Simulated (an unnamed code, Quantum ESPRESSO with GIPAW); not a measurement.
# CsBr: NMR parameters from first principles

Aim: the magnetic shielding of every site in CsBr.

Calculated with Quantum ESPRESSO with GIPAW 8.0dev (patched build); DFT, PBE, plane-wave PAW (pslibrary 1.0.0 recipes), scalar-relativistic, GIPAW; a patched development version of the program.

The database entry behind the starting cell differs from later determinations by our own check (0.1 to 0.3 % short, probably kX units), so it need not match the best structure at ambient conditions.

### 1. The starting structure

The structure is cubic, space group Pm-3m (No. 221). Conventional cell: a = 4.286 Å, b = 4.286 Å, c = 4.286 Å, α = 90.00°, β = 90.00°, γ = 90.00°. Nearest to Cs lie 8 Br at 3.71 Å. Nearest to Br lie 8 Cs at 3.71 Å. Farther neighbours and most contacts between anions are not listed.

The cell is an entry of the Crystallography Open Database; it need not be the form that is stable at ambient conditions.

### 2. The SCF step

The shielding is a linear response of the occupied states, which this run provides. It is converged far beyond what an energy needs, since the response uses the wavefunctions themselves. No empty states are asked for: the response is solved without them. The mesh has a spacing of 0.30 Å⁻¹ at most. The PAW files were made with ld1.x from the pslibrary 1.0.0 recipes, with GIPAW reconstruction switched on (the recipe of Cs slightly mended, as the packaged one fails to give a sound file).

File scf.in:

```
&control
  calculation = 'scf'
  prefix = 'x'
  outdir = './tmp/'
  pseudo_dir = './'
/
&system
  ibrav = 0
  nat = 2
  ntyp = 2
  ecutwfc = 65
  ecutrho = 390
  nbnd = 13
/
&electrons
  conv_thr = 1.0d-10
  mixing_beta = 0.7
  electron_maxstep = 100
/
ATOMIC_SPECIES
  Cs 132.905 Cs.pbe-spnd-kjpaw_psl.1.0.0-gipaw.UPF
  Br 79.904 Br.pbe-dn-kjpaw_psl.1.0.0-gipaw.UPF
CELL_PARAMETERS angstrom
  4.28600000 0.00000000 0.00000000
  0.00000000 4.28600000 0.00000000
  0.00000000 0.00000000 4.28600000
ATOMIC_POSITIONS crystal
  Cs 0.00000000 0.00000000 0.00000000
  Br 0.50000000 0.50000000 0.50000000
K_POINTS automatic
  5 5 5 1 1 1
```

On the command line:

```bash
> mpirun -np 4 pw.x -nk 4 -in scf.in > scf.out
```

What it wrote:

```text
[...]
as large as its charge; the limit is 4.5
     Functions over the limit replaced by smooth ones with the moment of the charge, as mend_augmentation asks: 1
     This moves results (see INPUT_PW). Waves and levels in the save fit builds from 8.0dev_s219 on
     using ibrav=0 with symmetry is DISCOURAGED, use correct ibrav instead

     bravais-lattice index     =            0
     lattice parameter (alat)  =       8.0994  a.u.
     unit-cell volume          =     531.3163 (a.u.)^3
     number of atoms/cell      =            2
     number of atomic types    =            2
     number of electrons       =        26.00
     number of Kohn-Sham states=           13
     kinetic-energy cutoff     =      65.0000  Ry
     charge density cutoff     =     390.0000  Ry
     scf convergence threshold =      1.0E-10
     mixing beta               =       0.7000
     number of iterations used =            8  plain     mixing
     Exchange-correlation= SLA-PW-PBX-PBC
                           (   1   4   3   4   0   0   0)
[...]
Cs                9.00   132.90500     Cs( 1.00)
     Br               17.00    79.90400     Br( 1.00)

     48 Sym. Ops., with inversion, found
[...]
number of k points=    10
[...]
Dense  grid:    68999 G-vectors     FFT dimensions: (  54,  54,  54)

     Smooth grid:    37561 G-vectors     FFT dimensions: (  45,  45,  45)

     Initial potential from superposition of free atoms

     starting charge      25.9593, renormalised to      26.0000
     Starting wfcs are   14 randomized atomic wfcs

     Self-consistent Calculation

     iteration #  1     ecut=    65.00 Ry     beta= 0.70
     Davidson diagonalization with overlap
     ethr =  1.00E-02,  avg # of iterations =  1.3

     Threshold (ethr) on eigenvalues was too large:
     Diagonalizing with lowered threshold

     Davidson diagonalization with overlap
     ethr =  2.04E-04,  avg # of iterations =  2.1

     total energy              =    -866.87521470 Ry
     estimated scf accuracy    <       0.04461890 Ry

     iteration #  2     ecut=    65.00 Ry     beta= 0.70
     Davidson diagonalization with overlap
     ethr =  1.72E-04,  avg # of iterations =  3.0

     total energy              =    -866.88803202 Ry
     estimated scf accuracy    <       0.01127755 Ry

     iteration #  3     ecut=    65.00 Ry     beta= 0.70
[...]
total energy              =    -866.89051032 Ry
     estimated scf accuracy    <       0.00019203 Ry

[...]
total energy              =    -866.89057774 Ry
[...]
iteration #  8     ecut=    65.00 Ry     beta= 0.70
     Davidson diagonalization with overlap
     ethr =  2.68E-11,  avg # of iterations =  3.3

     total energy              =    -866.89057774 Ry
     estimated scf accuracy    <          4.2E-10 Ry

     iteration #  9     ecut=    65.00 Ry     beta= 0.70
     Davidson diagonalization with overlap
     ethr =  1.61E-12,  avg # of iterations =  3.3

     End of self-consistent calculation
     [one-electron energies left out]

!    total energy              =    -866.89057774 Ry
     total all-electron energy =    -20787.118910 Ry
     estimated scf accuracy    <          1.4E-11 Ry

     The total energy is the sum of the following terms:
     one-electron contribution =    -295.24396665 Ry
     hartree contribution      =     146.70532559 Ry
     xc contribution           =     -51.77980392 Ry
     ewald contribution        =    -159.91281874 Ry
     one-center paw contrib.   =    -506.65931402 Ry

     convergence has been achieved in   9 iterations
[...]
JOB DONE.
```

It took 5.5 s on 4 MPI ranks of AMD EPYC 9R45, shared host; peak memory 0.56 GiB; 21 s of CPU time.

It converged in 9 cycles to an estimated accuracy of 1e-11 Ry, on 10 irreducible k-points.

### 3. GIPAW: job nmr

A uniform field breaks periodicity, so gipaw.x applies it as a wave of small q and takes the limit. It solves for the first-order states, builds the induced current and gets the field at each nucleus by Biot–Savart; the PAW spheres add what the smooth waves miss near the nuclei. pawproj makes the reconstruction use the PAW data sets' own projectors.

File nmr.in:

```
&inputgipaw
  job = 'nmr'
  prefix = 'x'
  tmp_dir = './tmp/'
  restart_mode = 'from_scratch'
  verbosity = 'low'
  q_gipaw = 0.01
  spline_ps = .true.
  conv_threshold = 1.0d-14
  use_nmr_macroscopic_shape = .false.
  pawproj(1) = .true.
  pawproj(2) = .true.
/
```

On the command line:

```bash
> mpirun -np 4 gipaw.x -in nmr.in > nmr.out
```

What it wrote:

```text
[banner, memory and clock lines left out]
[a note of our patched build left out]

     Parallelizing q-star over 1 images

     IMPORTANT: XC functional enforced from input :
     Exchange-correlation= PBE
                           (   1   4   3   4   0   0   0)
     Any further DFT definition will be discarded
     Please, verify this is what you really want

     In Br.pbe-dn-kjpaw_psl.1.0.0-gipaw.UPF the largest augmentation function (projectors 1 and 2, L = 0) is 11.1 times
     as large as its charge; the limit is 4.5
     Functions over the limit replaced by smooth ones with the moment of the charge, as in the saved run: 1

[...]
projs nearly linearly dependent: l=0  n1,n2= 1, 2  s=  0.99599729
[...]
alpha_pv=    116.2918 eV

     spline_ps is .false., expect some extrapolation errors

     q-space interpolation up to    78.00 Rydberg

     GIPAW job: nmr
     NMR macroscopic correction: no
[...]
Computing the magnetic susceptibility     isolve=0    ethr=  0.1000E-13
     Starting from scratch
     k-point #    1 of    10      pool #  1    cpu time:       0.8
[...]
End of magnetic susceptibility calculation

     f-sum rule (1st term):
           -20.3520          0.0000          0.0000
             0.0000        -20.3520          0.0000
             0.0000          0.0000        -20.3520

     f-sum rule (2nd term):
             0.0954          0.0000          0.0000
             0.0000          0.0954          0.0000
             0.0000          0.0000          0.0954

     f-sum rule (should be   -20.2597):
           -20.2566          0.0000          0.0000
             0.0000        -20.2566          0.0000
             0.0000          0.0000        -20.2566

[... susceptibilities left out ...]
     Contributions to the NMR chemical shifts: -------------------------------

     Macroscopic shape contribution in ppm:                    0.00
             0.0000          0.0000          0.0000
             0.0000          0.0000          0.0000
             0.0000          0.0000          0.0000

     Core contribution in ppm:

     Atom  1  Cs  pos: (  0.000000  0.000000  0.000000)  core sigma:        5984.74
     Atom  2  Br  pos: (  0.500000  0.500000  0.500000)  core sigma:        2721.38

     Bare contribution in ppm:

     Atom  1  Cs  pos: (  0.000000  0.000000  0.000000)  bare sigma:          90.21
[...]
Atom  2  Br  pos: (  0.500000  0.500000  0.500000)  bare sigma:          95.26
[...]
Diamagnetic contribution in ppm:

     Atom  1  Cs  pos: (  0.000000  0.000000  0.000000)  dia sigma:         -22.72
[...]
Atom  2  Br  pos: (  0.500000  0.500000  0.500000)  dia sigma:         341.10
[...]
Paramagnetic contribution in ppm:

     Atom  1  Cs  pos: (  0.000000  0.000000  0.000000)  para sigma:       -3313.16
[...]
Atom  2  Br  pos: (  0.500000  0.500000  0.500000)  para sigma:        -254.98
[...]
Paramagnetic US occ-occ contribution in ppm:

     Atom  1  Cs  pos: (  0.000000  0.000000  0.000000)  para_oo sigma:          -1.25
[...]
Atom  2  Br  pos: (  0.500000  0.500000  0.500000)  para_oo sigma:           1.61
[...]
Paramagnetic US L_R Q_R contribution in ppm:

     Atom  1  Cs  pos: (  0.000000  0.000000  0.000000)  para_lq sigma:        2594.34
[...]
Atom  2  Br  pos: (  0.500000  0.500000  0.500000)  para_lq sigma:        -526.53
[...]
Total NMR chemical shifts in ppm: ---------------------------------------
     (adopting the Simpson convention for anisotropy and asymmetry)-----------

     Atom  1  Cs  pos: (  0.000000  0.000000  0.000000)  Total sigma:        5332.16
          5332.1585         -0.0000         -0.0000
            -0.0000       5332.1585          0.0000
            -0.0000          0.0000       5332.1585

     Cs      1    anisotropy:      0.00    eta:    0.0000
[...]
Atom  2  Br  pos: (  0.500000  0.500000  0.500000)  Total sigma:        2377.84
          2377.8368          0.0000         -0.0000
            -0.0000       2377.8368         -0.0000
            -0.0000         -0.0000       2377.8368

     Br      2    anisotropy:      0.00    eta:    0.0000
[...]
```

The job ended after 38 s (4 MPI ranks; peak memory 0.41 GiB).

The f-sum rule is met to 0.0031 of 20.3 (0.02 %). Converged shieldings require that this miss be small, but a small miss does not prove them. This build smooths some augmentation functions of the files as it reads them, which, it says, moves results; by how much was not measured here.

From the symmetric part of each tensor, with principal values σ11 ≤ σ22 ≤ σ33: σ_iso is their mean, the span is σ33 − σ11 and the skew 3(σ_iso − σ22)/span. (gipaw.x prints an anisotropy in another convention.)

| site | atom no. | atoms in cell | σ_iso (ppm) | span (ppm) | skew |
| --- | --- | --- | --- | --- | --- |
| Cs | 1 | 1 | 5332 | 0 | - |
| Br | 2 | 1 | 2378 | 0 | - |

The macroscopic shape term is switched off. For a spherical sample the valence susceptibility of this run would add about 9 ppm to every site, a rough estimate, since the susceptibility converges slowly and lacks part of the PAW terms. Differences within the crystal don't depend on it, but shieldings of different compounds can't be compared to better than a few ppm without it.

Cs and Br sit on cubic site symmetry, where the tensor must be isotropic.

How the isotropic values are made up (ppm). The core part is that of the free atom's core; bare is the current of the smooth valence states; the last two are what the PAW spheres add to the diamagnetic and the paramagnetic current:

| site | core | bare | reconstruction, dia | reconstruction, para |
| --- | --- | --- | --- | --- |
| Cs | 5984.7 | 90.2 | -22.7 | -720.1 |
| Br | 2721.4 | 95.3 | 341.1 | -779.9 |

The quadrupolar nuclei (133Cs and 81Br) sit on sites where the field gradient vanishes by symmetry, so they have no quadrupolar coupling.

### 4. From shieldings to shifts

Covalently bonded atoms count as neighbours within 1.18 times the sum of their radii. Otherwise a cation's neighbours lie within 1.2 times its shortest bond (1.3 for large cations, each anion's radius taken off where they differ), and an anion's are the cations that count it.

| site | atom no. | atoms in cell | surroundings | bonds (Å) | σ_iso (ppm) |
| --- | --- | --- | --- | --- | --- |
| Cs | 1 | 1 | CsBr8 | 3.712 | 5332 |
| Br | 2 | 1 | bound to Cs8 | 3.712 | 2378 |

### 5. Other settings and structures

Each row names what was changed: another mesh tests the sampling of the zone; another functional shows how far the paramagnetic term hangs on the exchange-correlation form; another cutoff tests the basis.

Changes of σ_iso (ppm) against the run above (PBE, cutoffs 65 and 390 Ry, mesh 5×5×5, 2.9 min). Times are CPU times of pw.x and gipaw.x together, on 4 MPI ranks of AMD EPYC 9R45, shared host; on a shared host they are rough. A run is marked as doubtful where the f-sum miss passes 0.015 electrons, or that much for each three atoms in larger cells (with Tl, Pb, Hg, Bi or Sn a third of that, or a mesh spacing over 0.26 Å⁻¹), or where the susceptibility is unphysically large.

| run | CPU time | f-sum miss | Cs | Br |
| --- | --- | --- | --- | --- |
| mesh 6×6×6 | 3 min | 6.0e-4 | -3.5 | -5.9 |
| LDA | 2.9 min | 0.0041 | -92.7 | -107.6 |
| cutoffs 45 and 290 Ry (coarse on purpose) | 92 s | 0.014 | +2.2 | -60.6 |
| mesh 3×3×3 (marked) | 80 s | 0.081 | +66.5 | +81.0 |
| Wu-Cohen | 2.9 min | 0.0036 | -37.7 | -43.4 |
| cutoffs 75 and 450 Ry | 3.1 min | 0.0032 | +0.3 | -1.4 |

The largest move is -107.6 ppm, on Br, from LDA.

### 6. A run with a fault

For contrast, the same job on a spoilt input.

scf.in: that of step 2 with these lines changed.

```diff
@@ -10,4 +10,4 @@
   ntyp = 2
-  ecutwfc = 65
-  ecutrho = 390
+  ecutwfc = 35
+  ecutrho = 70
   nbnd = 13
```

On the command line:

```bash
> mpirun -np 4 pw.x -nk 4 -in scf.in > scf.out
```

This SCF reached its threshold; then the response:

nmr.in is that of step 3.

On the command line:

```bash
> mpirun -np 4 gipaw.x -in nmr.in > nmr.out
```

What it wrote:

```text
[banner, memory and clock lines left out]
[a note of our patched build left out]

     Parallelizing q-star over 1 images

     IMPORTANT: XC functional enforced from input :
     Exchange-correlation= PBE
                           (   1   4   3   4   0   0   0)
     Any further DFT definition will be discarded
     Please, verify this is what you really want

     In Br.pbe-dn-kjpaw_psl.1.0.0-gipaw.UPF the largest augmentation function (projectors 1 and 2, L = 0) is 11.1 times
     as large as its charge; the limit is 4.5
     Functions over the limit replaced by smooth ones with the moment of the charge, as in the saved run: 1

     Check: negative core charge=   -0.000022

     negative rho (up, down):  4.709E-03 0.000E+00
[...]
projs nearly linearly dependent: l=0  n1,n2= 1, 2  s=  0.99599729
[...]
alpha_pv=    118.5744 eV

     spline_ps is .false., expect some extrapolation errors

     q-space interpolation up to    42.00 Rydberg

     GIPAW job: nmr
     NMR macroscopic correction: no
[...]
Paramagnetic contribution in ppm:

     Atom  1  Cs  pos: (  0.000000  0.000000  0.000000)  para sigma:       -3371.93
[...]
Atom  2  Br  pos: (  0.500000  0.500000  0.500000)  para sigma:        -368.80
[...]
Paramagnetic US occ-occ contribution in ppm:

     Atom  1  Cs  pos: (  0.000000  0.000000  0.000000)  para_oo sigma:          -1.52
[...]
Atom  2  Br  pos: (  0.500000  0.500000  0.500000)  para_oo sigma:        -445.00
[...]
Paramagnetic US L_R Q_R contribution in ppm:

     Atom  1  Cs  pos: (  0.000000  0.000000  0.000000)  para_lq sigma:        2592.72
[...]
Atom  2  Br  pos: (  0.500000  0.500000  0.500000)  para_lq sigma:        -424.99
[...]
Total NMR chemical shifts in ppm: ---------------------------------------
     (adopting the Simpson convention for anisotropy and asymmetry)-----------

     Atom  1  Cs  pos: (  0.000000  0.000000  0.000000)  Total sigma:        5270.83
[...]
Cs      1    anisotropy:      0.00    eta:    0.0000
[...]
Atom  2  Br  pos: (  0.500000  0.500000  0.500000)  Total sigma:        1895.55
[...]
Br      2    anisotropy:      0.00    eta:    0.0000
[...]
```

Run time: 11 s. Hardware: 4 MPI ranks; peak memory 0.22 GiB; 42 s of CPU time.

The run ends without an error, but the fault (a lowered wave cutoff with a density cutoff of only 2 times it) moves σ_iso of Br by -482.3 ppm (both without the shape term); the f-sum rule is missed by 0.11 electrons. Its numbers are not to be used. The smooth density needs four times the wave cutoff, and augmentation charges more.

### 7. What came out

```yaml
133cs_shielding_without_shape_term: 5332 ppm
81br_shielding_without_shape_term: 2378 ppm
```

**Reading.** 133Cs has one site (CsBr8), with isotropic shielding 5332 ppm (shape term left out). A shift needs a reference, δ = σ_ref − σ, fixed on measured compounds; for 133Cs of this kind at this level too few were at hand, or they scattered too widely about a line, so none is given. Going to mesh 6×6×6 changes no isotropic shielding by more than 5.9 ppm, a first measure of the error left in that respect. Going to cutoffs 75 and 450 Ry changes no isotropic shielding by more than 1.4 ppm, a first measure of the error left in that respect. The cheaper run with cutoffs 45 and 290 Ry takes about 55 % of the time and is off by 2.2 ppm on Cs, and by 60.6 ppm at most. The largest change with the functional is 107.6 ppm in absolute shielding; part of that drops out once each functional has its own reference line. Spin-orbit coupling is missing, which matters for Cs. The scalar-relativistic files are used with non-relativistic response operators, which weighs most on the heavy atoms' own shieldings. This build of gipaw.x prints that it is not audited and that its numbers are no references by themselves. It also reports spline_ps as false although the input sets it; why was not traced.

[Banner, clock, file and message-heading lines were taken out of the pw.x and gipaw.x logs.]

[Logs are printed without paths, hosts, clocks, repeated set-up lines and the standing remarks that a program may print on its own settings, such as how far it seeks lower states.]

[Hosts, paths, dates, database ids (printed as entryN), source tags and the programs' standing remarks are cut or masked in the printed files.]

[Where no reference line passes its bar on scatter, no shift is given, so a measured shift of this compound may stand uncompared.]
